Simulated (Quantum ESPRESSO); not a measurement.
## BaZrO3: electronic free energy of the static lattice less the lowest against volume, fitted and tested on a withheld row

System: BaZrO3, 1 Ba, 1 Zr and 3 O in the cell, space group Pm-3m. From the study “BaZrO3 (Pm-3m): mode Grüneisen parameters from a pressure series”.

Method: DFT LDA, scalar-relativistic, plane waves, PseudoDojo norm-conserving pseudopotentials (Quantum ESPRESSO 7.5). Settings shared by all rows: cutoff 92 Ry, 8×8×8 k-mesh, fixed occupations, SCF threshold 1.00e-12 Ry. At the highest pressure T2u and T1u(2) lie lower than at rest.

Each row is one run; the cell is scaled evenly and the fractional positions agree within 0.0002.

Computed values, one withheld (times on 8 MPI ranks of Arm Neoverse V2, shared host):

```tsv
volume (Å³/atom)	electronic free energy of the static lattice less the lowest (meV/atom)	time
13.02	73.01	17 s
13.229	49.48	17 s
13.457	29.60	16 s
13.707	?	17 s
13.983	3.78	18 s
14.291	0.00	17 s
14.64	4.44	19 s
```

Q: Fit the rows given and predict the electronic free energy of the static lattice less the lowest at volume = 13.707 Å³/atom.

**Law.** Energy against volume follows the Birch–Murnaghan form, which is a polynomial in the Eulerian strain: third order, a cubic in t = (V/13.707)^(−2/3) − 1. In symbols, E = c0 + c1 t + c2 t² + c3 t³, with electronic free energy of the static lattice less the lowest in meV/atom.

**Fit.** Least squares on 6 rows gives c0 = 14.0329, c1 = 1025.72, c2 = 18896.9 and c3 = 5070.48.

```tsv
volume (Å³/atom)	t	computed	fit	computed − fit
13.02	0.034874	73.01	73.002	0.008
13.229	0.023946	49.48	49.500	-0.020
13.457	0.012347	29.60	29.588	0.012
13.983	-0.013203	3.78	3.773	0.007
14.291	-0.027432	0.00	0.011	-0.011
14.64	-0.042951	4.44	4.436	0.004
```

The slope vanishes at t = -0.02744, so the minimum lies at V = 13.707 × (1 + t)^(−3/2) = 14.29 Å³/atom. There B = V d²E/dV² = (4/9)(1 + t)² (d²E/dt²) / V = 174 GPa.

**Prediction.** At volume = 13.707 Å³/atom, t = 0, so the law predicts 14.033 meV/atom. The computed value is 14.05 meV/atom, 0.017 above the prediction. The row lies between fitted rows, so this is an interpolation. The miss is 1.5 times the rms residual of the fit, 0.011.

[Host names and launcher messages were left out of these logs when they were recorded.]

[Logs are printed without paths, hosts, clocks, repeated set-up lines and the standing remarks that a program may print on its own settings, such as how far it seeks lower states.]

[Hosts, paths, dates, database ids (printed as entryN), source tags and the programs' standing remarks are cut or masked in the printed files.]
